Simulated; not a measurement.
**LiNbF6 (R-3):H_i (bond centre, by F), thermodynamic levels from a 64-atom cell**

Wanted: the transition levels of a hydrogen interstitial in LiNbF6 (R-3), from a cell of 64 host atoms with 1 H put in.

Program: an electronic-structure code. Level of theory: place-levels on PBEsol runs: charge-transition levels and formation energies with image-charge correction and potential alignment at the atomic sites. Results are calculated unless marked as measured.

In doubt: warnings of the run leave room for a lower electronic state (in some of the runs), so energies may not be the lowest and differences between runs may mislead.

### Step 1. Starting point

The cell holds 65 atoms: 8 Li, 8 Nb, 48 F and 1 H. Its edges and angles: a = 11.121 Å, b = 11.121 Å, c = 11.121 Å, α = 60.0°, β = 60.0°, γ = 60.0°. It derives from LiNbF6 (space group R-3). Nearest the centre at fractional (0.438, 0.532, 0.591): H65 at 0.00 Å, F30 at 0.99 Å, Nb58 at 1.02 Å, F12 at 1.95 Å, F48 at 1.95 Å, F21 at 2.35 Å, F55 at 2.35 Å, F35 at 2.89 Å.

Coordinates:

```xyz
65
Lattice="5.5583 3.2091 9.0824 -5.5583 3.2091 9.0824 0.0000 -6.4182 9.0824" Properties=species:S:1:pos:R:3 pbc="T T T"
Li    0.0000    0.0000    6.8118
Nb    0.0000    0.0000    0.0000
F    -1.4406   -0.8177    7.9843
F     0.0121    1.6565    7.9843
F     1.4285   -0.8388    7.9843
F     1.4406    0.8177    5.6393
F    -0.0121   -1.6565    5.6393
F    -1.4285    0.8388    5.6393
Li    0.0000   -3.2091   11.3530
Nb    0.0000   -3.2091    4.5412
F    -1.4406   -4.0268   12.5255
F     0.0121   -1.5526   12.5255
F     1.4285   -4.0478   12.5255
F     1.4406   -2.3914   10.1805
F    -0.0121   -4.8656   10.1805
F    -1.4285   -2.3703   10.1805
Li   -2.7791    1.6045   11.3530
Nb   -2.7791    1.6045    4.5412
F    -4.2198    0.7868   12.5255
F    -2.7670    3.2610   12.5255
F    -1.3507    0.7658   12.5255
F    -1.3385    2.4223   10.1805
F    -2.7913   -0.0519   10.1805
F    -4.2076    2.4433   10.1805
Li   -2.7791   -1.6045   15.8942
Nb   -2.7791   -1.6045    9.0824
F    -4.2198   -2.4223   17.0667
F    -2.7670    0.0519   17.0667
F    -1.3507   -2.4433   17.0667
F    -1.3385   -0.7868   14.7217
F    -2.7913   -3.2610   14.7217
F    -4.2076   -0.7658   14.7217
Li    2.7791    1.6045   11.3530
Nb    2.7791    1.6045    4.5412
F     1.3385    0.7868   12.5255
F     2.7913    3.2610   12.5255
F     4.2076    0.7658   12.5255
F     4.2198    2.4223   10.1805
F     2.7670   -0.0519   10.1805
F     1.3507    2.4433   10.1805
Li    2.7791   -1.6045   15.8942
Nb    2.7791   -1.6045    9.0824
F     1.3385   -2.4223   17.0667
F     2.7913    0.0519   17.0667
F     4.2076   -2.4433   17.0667
F     4.2198   -0.7868   14.7217
F     2.7670   -3.2610   14.7217
F     1.3507   -0.7658   14.7217
Li    0.0000    3.2091   15.8942
Nb    0.0000    3.2091    9.0824
F    -1.4406    2.3914   17.0667
F     0.0121    4.8656   17.0667
F     1.4285    2.3703   17.0667
F     1.4406    4.0268   14.7217
F    -0.0121    1.5526   14.7217
F    -1.4285    4.0478   14.7217
Li    0.0000    0.0000   20.4355
Nb    0.0000    0.0000   13.6236
F    -1.4406   -0.8177   21.6080
F     0.0121    1.6565   21.6080
F     1.4285   -0.8388   21.6080
F     1.4406    0.8177   19.2629
F    -0.0121   -1.6565   19.2629
F    -1.4285    0.8388   19.2629
H    -0.5209   -0.6785   14.1798
```

The host's dielectric constants go in as inputs: 2.11 for the electrons alone, 6.37 with the ions, computed on the host (DFPT, PBEsol).

The cell's shortest repeat is 11.1 Å.

### Step 2. Charge states

A transition level is the Fermi level at which two charge states cost the same, so each charge needs its own total energy, at its own relaxed structure.

Each atom starts 0.05 Å or so off its site in a random direction. Forces are taken at the zone centre alone. The cell holds 1 electron more than the neutral one, with a uniform background that keeps it neutral on the whole.

One of the inputs; charge, spin and start change from state to state.

Input file qm1.relax_smeared/input.yaml:

```yaml
crystal:
  lattice:
    - [2.77914166, 1.6045382, 4.5412114]
    - [-2.77914166, 1.6045382, 4.5412114]
    - [0.0, -3.20907636, 4.54121142]
  atoms:
    - { symbol: Li, position: [0.5, 0.5, 0.5] }
    - { symbol: Nb, position: [0.0, 0.0, 0.0] }
    - { symbol: F, position: [0.24193929, 0.76031222, 0.75594148] }
    - { symbol: F, position: [0.76031222, 0.75594148, 0.24193929] }
    - { symbol: F, position: [0.75594148, 0.24193929, 0.76031222] }
    - { symbol: F, position: [0.75806071, 0.23968778, 0.24405852] }
    - { symbol: F, position: [0.23968778, 0.24405852, 0.75806071] }
    - { symbol: F, position: [0.24405852, 0.75806071, 0.23968778] }
  supercell: [2, 2, 2]
  defects:
    - { interstitial: { symbol: H, position: [0.438312, 0.532035, 0.590887] } }
total_charge: -1
basis:
  ecutwfc: 420
  xc_grid: 2
hamiltonian:
  xc: pbesol
kpoints:
  mp_grid: { grid: [1, 1, 1] }
scf:
  occupations: { method: fermi_dirac, width: 0.01 }
  max_iter: 60
output:
  forces: true
  charged_corrections: { epsilon: 2.11, static_epsilon: 6.37 }
relax:
  f_tol: 0.02
  max_steps: 80
  random_displacement: { amplitude: 0.05, seed: 8327 }
checkpoint:
  write: "../qm1.relax_smeared.run"
  compress: false
  write_wavefunctions: true
  write_every: 100000
```

Run with:

```sh
$ dft run input.yaml --threads 4 --pin off --max-ram 6594MiB --backend cpu --events-out ev --progress --plain --runs-dir out
```

The relaxed structure is kept and the sampling changed to a 2×2×2 shifted mesh.

The run of this state that the levels use, under PBEsol:

Input file qm1.point/input.yaml:

```yaml
crystal:
  checkpoint: "../qm1.relax_smeared.run"
  host: checkpoint
total_charge: -1
basis:
  ecutwfc: 420
  xc_grid: 2
hamiltonian:
  xc: pbesol
kpoints:
  mp_grid: { grid: [2, 2, 2], shift: [0.5, 0.5, 0.5] }
scf:
  occupations: { method: fermi_dirac, width: 0.01 }
  max_iter: 60
output:
  forces: true
  eigenvalues: true
  charged_corrections:
    epsilon: 2.11
    static_epsilon: 6.37
    defect_position: [0.438312, 0.532035, 0.590887]
  eigenstates: { localisation: true }
  populations: true
  band_densities: [{ bands: [v1, v1] }, { bands: [c1, c1] }]
  write_density: true
  write_potential: true
  volumetric_format: npy
  elf: true
checkpoint:
  read: "../qm1.relax_smeared.run"
  write: "../qm1.point.run"
  compress: false
  write_wavefunctions: false
  write_every: 100000
```

Relaxations under PBEsol at the zone centre alone; times on 4 threads of Arm Neoverse V2, shared host:

```csv
charge,moment (μB),occupations,outcome,steps,largest displacement against the far atoms (Å),time
−1,0,fixed,not converged,-,-,27 s
−1,0,fermi-dirac,converged,12,1.25,2.8 min
0,1,fixed,converged,20,2.01,5.7 min
+1,0,fixed,converged,29,2.11,2.9 min
```

Single points under PBEsol at a 2×2×2 shifted mesh; times on 4 threads of Arm Neoverse V2, shared host:

```csv
charge,moment (μB),occupations,outcome,time
−1,0,fermi-dirac,converged,86 s
0,1,fermi-dirac,converged,3.4 min
+1,0,fermi-dirac,converged,73 s
```

Distances (Å) from H65 to the nearest atoms after relaxation with PBEsol:

```csv
charge,moment (μB),1.,2.,3.,4.,5.,6.
−1,0,Nb 1.76,F 2.17,F 2.17,F 2.17,F 3.13,Li 3.13
0,1,F 1.14,F 1.15,Li 2.19,F 2.75,F 2.75,F 2.86
+1,0,F 1.11,F 1.19,Li 2.29,F 2.55,F 2.74,F 2.75
```

### Step 3. place-levels, PBEsol

A charged cell interacts with its images and the background, and its potential has another zero than the host's. place-levels removes the first by a point-charge model, screened by the static dielectric constant since the ions have relaxed around the charge, and the second by comparing potentials at atoms far from the defect.

The host is a run of the defect-free crystal in the same cutoffs, grids and k-points, so that basis and sampling errors cancel in part in the differences. Chemical potentials are energies per atom of H (H2 molecule), run with the same functional and cutoff.

Input file levels.point.yaml:

```yaml
host:
  run: host.point.run
states: [qm1.point.run, q0_M1.point.run, qp1.point.run]
geometry_from:
  qm1.point.run: qm1.relax_smeared.run
  q0_M1.point.run: q0_M1.relax.run
  qp1.point.run: qp1.relax.run
  host.point.run: host.relax.run
chemical_potentials:
  H:
    energy: -15.609288
    dataset: "<sha256 of the dataset>"
```

Run with:

```sh
$ dft place-levels levels.point.yaml -- --threads 4 --pin off --max-ram 6594MiB
```

Numbers of over 12 decimals in the logs are rounded to 6 here.

Log:

```text
[... repeated set-up lines and file paths are left out, and long positions are rounded to six places ...]
(+1/0) 4.816 eV above the valence edge, 0.641 eV under the conduction edge
(0/-1) 4.984 eV above the valence edge, 0.473 eV under the conduction edge
formation energy of charge +1: -3.210 eV with the Fermi level at the valence edge
formation energy of charge 0: +1.606 eV with the Fermi level at the valence edge
formation energy of charge -1: +6.590 eV with the Fermi level at the valence edge
  edges by pbesol of host.levels_from (<dir>), its mesh sampled to repeats of 22.23 Å (the valence edge +0.022 eV and the conduction edge -0.012 eV from those of the host's own run), gap 5.457 eV; the host is sampled to repeats of 22.23 Å
  the defect's cells are sampled to repeats of 22.23 Å, like sampling
  charge +1: -76094.2314 eV with its correction of +0.429 eV, at epsilon 6.37, aligned at sites: +0.0994 eV, mean over 13 atomic sites at or beyond 5.56 Å from the defect at [0.4383, 0.5320, 0.5909], with +0.117162 for the charge's moments and without [...]
  charge 0: +0.000 eV for its dipole among its images, +0.000 omitted
  states[1] (q0_M1.point.run): levels filled in part (TS 0.003 eV): its energy is of no whole electron's
  charge -1: -76086.5486 eV with its correction of +0.253 eV, at epsilon 6.37, aligned at sites: +0.0770 eV, mean over 13 atomic sites at or beyond 5.56 Å from the defect at [0.4383, 0.5320, 0.5909], with +0.000000 for the charge's moments and without [...]
  of states[2] (qp1.point.run): how wide its charge is, is not read beside other atoms or cores, and a band state would take no correction. [...]
  of states[1] (q0_M1.point.run): 2 of its atoms bear a moment where their sites in the host bear none, a quarter or more of an element's: the host was run without spin, so run it with spin; [...]
  of states[0] (qm1.point.run): how wide its charge is, is not read beside other atoms or cores, and a band state would take no correction. [...]
Finding the band edges on the unit cell
scf.lower_state_search is light: the run mostly follows only what its SCF or, in some runs, a test of equal spin channels shows. [...]
Engine: dft, aarch64-unknown-linux-gnu
Pseudopotentials: kind: paw
Pseudopotential: Li, paw, valence charge 3, recommended cutoff 420 eV (normal), Li.paw, content sha256 <sha256 of the dataset>
Pseudopotential: Nb, paw, valence charge 13, recommended cutoff 420 eV (normal), Nb.paw, content sha256 <sha256 of the dataset>
Pseudopotential: F, paw, valence charge 7, recommended cutoff 420 eV (normal), F.paw, content sha256 <sha256 of the dataset>
Functional definition: PBEsol
  name "PBEsol"
  cite "Perdew et al., Phys. Rev. Lett. 100, 136406 (2008) doi:10.1103/PhysRevLett.100.136406"
  cite "Perdew, Burke & Ernzerhof, Phys. Rev. Lett. 77, 3865 (1996) doi:10.1103/PhysRevLett.77.3865"
  parent pbesol
  exchange = pbesol_x
  correlation = pbesol_c
Crystal: 8 atoms, lattice volume = 121.502 Å³
Basis set: ecut = 420 eV, 2421 PW (Γ), exchange–correlation on 80×80×80 points (8 copies of the dense FFT grid, shifted against one another)
Bands: 37, of which v1, the nominal top of the filled ones, is band 29 counted from 1 (28 counted from 0)
Symmetry: 6 space group operations
Space group: R-3 (ITA 148), of the structure as read, at distance tolerance 5.0e-5 Å
k-points: 12 of 64
Non-local potential: Li, projectors of the file, l = 0: 3, l = 1: 2, l = 2: 1
Non-local potential: Nb, projectors of the file, l = 0: 3, l = 1: 2, l = 2: 2, l = 3: 1
Non-local potential: F, projectors of the file, l = 0: 2, l = 1: 2, l = 2: 1
PAW form: soft (Blöchl's): semilocal exchange-correlation on the pseudo side does not see the compensation charge
PAW frozen core: Nb, regenerated for the run's functional, and the local potential with it (the file was generated under x = pbe(κ = 0.804, μ = 0.219515), c = pbe(β = 0.066725))
PAW frozen core: F, regenerated for the run's functional, and the local potential with it (the file was generated under x = pbe(κ = 0.804, μ = 0.219515), c = pbe(β = 0.066725))
PAW one-centre angular grid: Li, 110 points (default); XC on 64 Gauss nodes
PAW one-centre angular grid: Nb, 590 points (default); XC on 64 Gauss nodes
PAW one-centre angular grid: F, 110 points (default); XC on 64 Gauss nodes
Initial density: superposition of atomic densities (neutral atoms: chi_scale 0, normalization atom), corrected by the library's trained network
Initial wavefunctions: pseudopotential atomic-orbital guess
Functional: x = pbesol(κ = 0.804, μ = 0.123457), c = pbesol(β = 0.046)
SCF iter   1: F=—  HF=-9509.602551 eV  |F-HF|=—  |Δ(HF+E_count)|=         —  Δρ=1.40e-2  dr2=1.82e-1  ethr=1.77e-3  ⟨swp⟩=6.8  Hψ=1897  notcnv=0
all-band conjugate gradients solve this SCF's bands
preconditioner: auto → Resta (q_TF=auto, 2.412 Å⁻¹)  ε∞=3.5  [insulator: Δε(μ)=5.261 eV  Ē_g=14.884 eV  σ=0.010 eV  W_gap=1.00  n_scr=26 (ndim 8)  ℏωp=23.3 eV  f_vac=0.285  D(μ)=0.00/eV (n_scr^D=0)  ε∞_Penn≈3.5]
SCF iter   2: F=—  HF=-9509.563093 eV  |F-HF|=—  |Δ(HF+E_count)|=   3.95e-2  Δρ=4.37e-3  dr2=1.85e-2  ethr=3.13e-4  ⟨swp⟩=2.0  Hψ=806  notcnv=0  defer=17
SCF iter   3: F=—  HF=-9509.558860 eV  |F-HF|=—  |Δ(HF+E_count)|=   4.23e-3  Δρ=8.82e-4  dr2=7.50e-4  ethr=3.19e-5  ⟨swp⟩=2.0  Hψ=720  notcnv=0  defer=17
SCF iter   4: F=—  HF=-9509.558799 eV  |F-HF|=—  |Δ(HF+E_count)|=   6.11e-5  Δρ=1.78e-4  dr2=4.68e-5  ethr=1.29e-6  ⟨swp⟩=2.0  Hψ=854  notcnv=0  defer=17
SCF iter   5: F=—  HF=-9509.558817 eV  |F-HF|=—  |Δ(HF+E_count)|=   1.81e-5  Δρ=1.32e-4  dr2=1.34e-5  ethr=8.07e-8  ⟨swp⟩=2.0  Hψ=835  notcnv=0  defer=17
SCF iter   6: F=—  HF=-9509.558812 eV  |F-HF|=—  |Δ(HF+E_count)|=   4.64e-6  Δρ=3.15e-5  dr2=9.38e-7  ethr=2.31e-8  ⟨swp⟩=3.0  Hψ=893  notcnv=0  defer=17
SCF iter   7: F=-9509.558813 eV  HF=-9509.558813 eV  |F-HF|=1.57e-8  |Δ(HF+E_count)|=   1.47e-7  Δρ=4.44e-6  dr2=3.12e-8  ethr=1.72e-10  ⟨swp⟩=8.3  Hψ=1346  notcnv=0
SCF 1 converged in 7 iterations: F = -9509.558813 eV  dr2 = 3.12e-8
  greatest PAW one-centre occupation: 1.000 electrons in one spin orbital (limit 2), on the Li atom at site 0 (counted from 0), in its partial waves of l = 0
NSCF: frozen V_eff on 40 k-points
NSCF: frozen V_eff on 40 k-points
[...]
SCF converged after 7 iterations
Free energy (F): -9509.558813 eV
Harris-Foulkes:  -9509.558813 eV  (|F-HF|=1.57e-8)
Internal energy: -9509.558813 eV  (E = F + TS)
E sigma→0 (E₀):  -9509.558813 eV
Fermi energy:    1.666801 eV
--- Per-component energies (eV) ---
  E_band       = -719.026471
  E_kinetic    = 1647.602103
  E_local      = -6097.276164  (includes V_loc(G=0)·N_el)
  E_nonlocal   = 523.602912
  E_hartree    = 2274.975245
  E_xc         = -654.225855
  E_vxc        = -830.873525  (∫ρ·V_xc dr)
  E_paw        = -4196.587901  (= ΣΔE_a)
  E_vpaw       = -512.044777  (= ΣTr[D̂ρ^β])
  E_aug_tail   = 0.012299  (compensation charges beyond the density's cutoff)
  E_ewald      = -3008.104818
  E_core_change = 0.443365  (= ΣΔE_core)
  E_smearing   = -0.000000  (= −TS)
  E_closure    = 0.000000  (closes the sum)
  Σ components = -9509.558813   (vs F -9509.558813, Δ=0.00e0)
  [band-id]    e_kinetic+e_local+e_nonlocal+2·e_hartree+e_vxc+e_vpaw+e_augmentation_tail = -719.026660   (vs E_band -719.026471, Δ=-1.89e-4)
--- Band table (eV; the first three rows and the last of 12) ---
  k-point 0: bands = ["-54.5470", "-40.9354", "-30.9512", "-30.9508", [... 29 left out ...] "9.0537", "9.0537", "11.4174", "13.3924"]
  k-point 1: bands = ["-54.5470", "-40.9354", "-30.9520", "-30.9510", [... 29 left out ...] "8.7772", "8.9156", "11.0260", "12.7016"]
  [... further k-points left out ...]
  band table: 37 of 37 bands, residual norms ≤ 1.0e-3 eV; checked for missing levels (by up to 4 random probe vectors, on a GPU possibly others besides, in at most 1 round, or by a solve in the whole basis): settled at every k-point
Analysis tables were printed to stdout; those that stand in <dir> are files there too
```

It took 7.1 s on 4 threads of Arm Neoverse V2, shared host.

Under PBEsol the gap is 5.46 eV, (+1/0) 4.82, (0/−1) 4.98 eV.

Levels between the charges placed, in eV above the valence top:

```csv
,gap (eV),(+1/0),(0/−1)
PBEsol,5.46,4.82,4.98
```

Corrections by state:

```csv
charge,moment (μB),image terms and alignment (eV),band filling (eV),ε used,"over the lowest of its charge, as the program ranks them, band filling apart (eV)"
+1,0.0,0.429,-,6.37,0.000
0,1.0,0.000,-,-,0.000
−1,0.0,0.253,-,6.37,0.000
```

From the program's caveats on the states, each cut to its opening words:

- charge +1, −1: how wide its charge is, is not read beside other atoms or cores, and a band state would take no correction
- charge +1: the far atoms show a dipole or second moment of the defect's charge, for which the correction takes or leaves out 0.606 eV: further moments aren't read, and [...]
- charge 0 (1 μB): 2 of its atoms bear a moment where their sites in the host bear none, a quarter or more of an element's: the host was run without spin, so run it with spin
- charge 0 (1 μB): its displacements don't fall off away from the defect: farther atoms stand 0.058 Å off the host's places
- charge −1: its displacements don't fall off away from the defect: farther atoms stand 0.026 Å off the host's places

Chemical potentials of the elements' reference phases, run alike. Formation energies (elemental references), with the Fermi level at the valence top and at the conduction bottom (gap 5.46 eV):

```csv
charge,at valence top (eV),at conduction bottom (eV),correction included (eV)
+1,-3.21,2.25,0.43
0,1.61,1.61,0.00
−1,6.59,1.13,0.25
```

```tsv
Fermi level (eV)	lowest formation energy (eV)
0.00	-3.21
0.50	-2.71
0.99	-2.22
1.49	-1.72
1.98	-1.23
2.48	-0.73
2.98	-0.23
3.47	0.26
3.97	0.76
4.47	1.26
4.96	1.61
5.46	1.13
```

### Step 4. place-levels, LDA

LDA on the same structure is run to see how far the result rests on the functional, though not on the errors that semilocal functionals share; the sampling changes too, to the zone centre alone, so differences hold both changes.

Input file qm1.lda/input.yaml:

```yaml
crystal:
  checkpoint: "../qm1.relax_smeared.run"
  host: checkpoint
total_charge: -1
basis:
  ecutwfc: 420
  xc_grid: 2
hamiltonian:
  xc: lda
kpoints:
  mp_grid: { grid: [1, 1, 1] }
scf:
  occupations: { method: fermi_dirac, width: 0.01 }
  max_iter: 60
output:
  forces: true
  eigenvalues: true
  charged_corrections:
    epsilon: 2.11
    static_epsilon: 6.37
    defect_position: [0.438312, 0.532035, 0.590887]
checkpoint:
  write: "../qm1.lda.run"
  compress: false
  write_wavefunctions: false
  write_every: 100000
```

Wall time 8.8 s (4 threads); peak memory 1.1 GiB.

Input file levels.lda.yaml:

```yaml
host:
  run: host.lda.run
states: [qm1.lda.run, q0_M1.lda.run, qp1.lda.run]
geometry_from:
  qm1.lda.run: qm1.relax_smeared.run
  q0_M1.lda.run: q0_M1.relax.run
  qp1.lda.run: qp1.relax.run
  host.lda.run: host.relax.run
chemical_potentials:
  H:
    energy: -15.478237
    dataset: "<sha256 of the dataset>"
```

Run with:

```sh
$ dft place-levels levels.lda.yaml -- --threads 4 --pin off --max-ram 6594MiB
```

Log:

```text
(+1/0) 4.797 eV above the valence edge, 0.622 eV under the conduction edge
(0/-1) 5.164 eV above the valence edge, 0.254 eV under the conduction edge
formation energy of charge +1: -3.505 eV with the Fermi level at the valence edge
formation energy of charge 0: +1.292 eV with the Fermi level at the valence edge
formation energy of charge -1: +6.456 eV with the Fermi level at the valence edge
  edges by lda of host.levels_from (<dir>), its mesh sampled to repeats of 11.12 Å (the valence edge +0.000 eV and the conduction edge -0.000 eV from those of the host's own run), gap 5.418 eV; the host is sampled to repeats of 11.12 Å
[... the lines on each state left out ...]
```

It took 6.4 s on 4 threads.

Under LDA the gap is 5.42 eV, (+1/0) 4.80, (0/−1) 5.16 eV; the stage before (PBEsol, at other k-points) gave a gap of 5.46 eV and levels within 0.18 eV of these.

### Step 5. Side by side

Levels between neighbouring charges, in eV above each run's own valence top:

```csv
,gap (eV),(+1/0),(0/−1),CPU time a state at this stage (restarts are quicker than cold starts)
"PBEsol, 2×2×2 shifted mesh",5.46,4.82,4.98,8 min
"LDA on PBEsol structures, zone centre alone",5.42,4.80,5.16,65 s
```

### Step 6. Outcome

```
gap of the host                                                             : 5.46 eV (PBEsol)
level (plus 1/0)                                                            : 4.82 eV above the valence top
level (0/minus 1)                                                           : 4.98 eV above the valence top
lowest of the charges placed, just above the valence top (0.02 eV)          : +1
lowest of the charges placed, just below the conduction bottom (0.02 eV)    : −1
lowest formation energy at mid-gap of the charges run, elemental references : -0.48 eV
```

**Reading.** Of the charges placed (−1, 0 and +1), the lowest changes at 4.82 eV (+1/0) and 4.98 eV (0/−1) above the valence top, in a gap of 5.46 eV. Charges above +1 and below −1 were not placed, so these runs say nothing of levels that involve them. States placed: +1 at 0 μB; 0 at 1 μB; −1 at 0 μB. Other spin states or structures, where not listed, weren't placed. At charge −1, 0 and +1 the atom put in ends up to 2.1 Å from its starting place, so the name tells the start alone and the levels can join different sites. H is taken at its element; compounds, which aren't counted here, bound the chemical potentials and would shift these formation energies. Limits: PBEsol makes the gap too small and tends to spread out bound carriers; where a gas molecule sets a chemical potential or the host's formation energy, its binding is uncorrected.

[Logs are printed without paths, hosts, clocks, repeated set-up lines and the standing remarks that a program may print on its own settings, such as how far it seeks lower states.]

[Hosts, paths, dates, database ids (printed as entryN), source tags and the programs' standing remarks are cut or masked in the printed files.]

[Where a table of states has a column of steps, it counts the stored structures, which are thinned; the runs took as many ionic steps or more.]

[A defect's name tells the site on which it was built; relaxed atoms can leave that site.]

[For some hosts the program warned that the k-mesh of the response run may be too coarse for force constants and the static dielectric constant; such warnings are not shown here.]
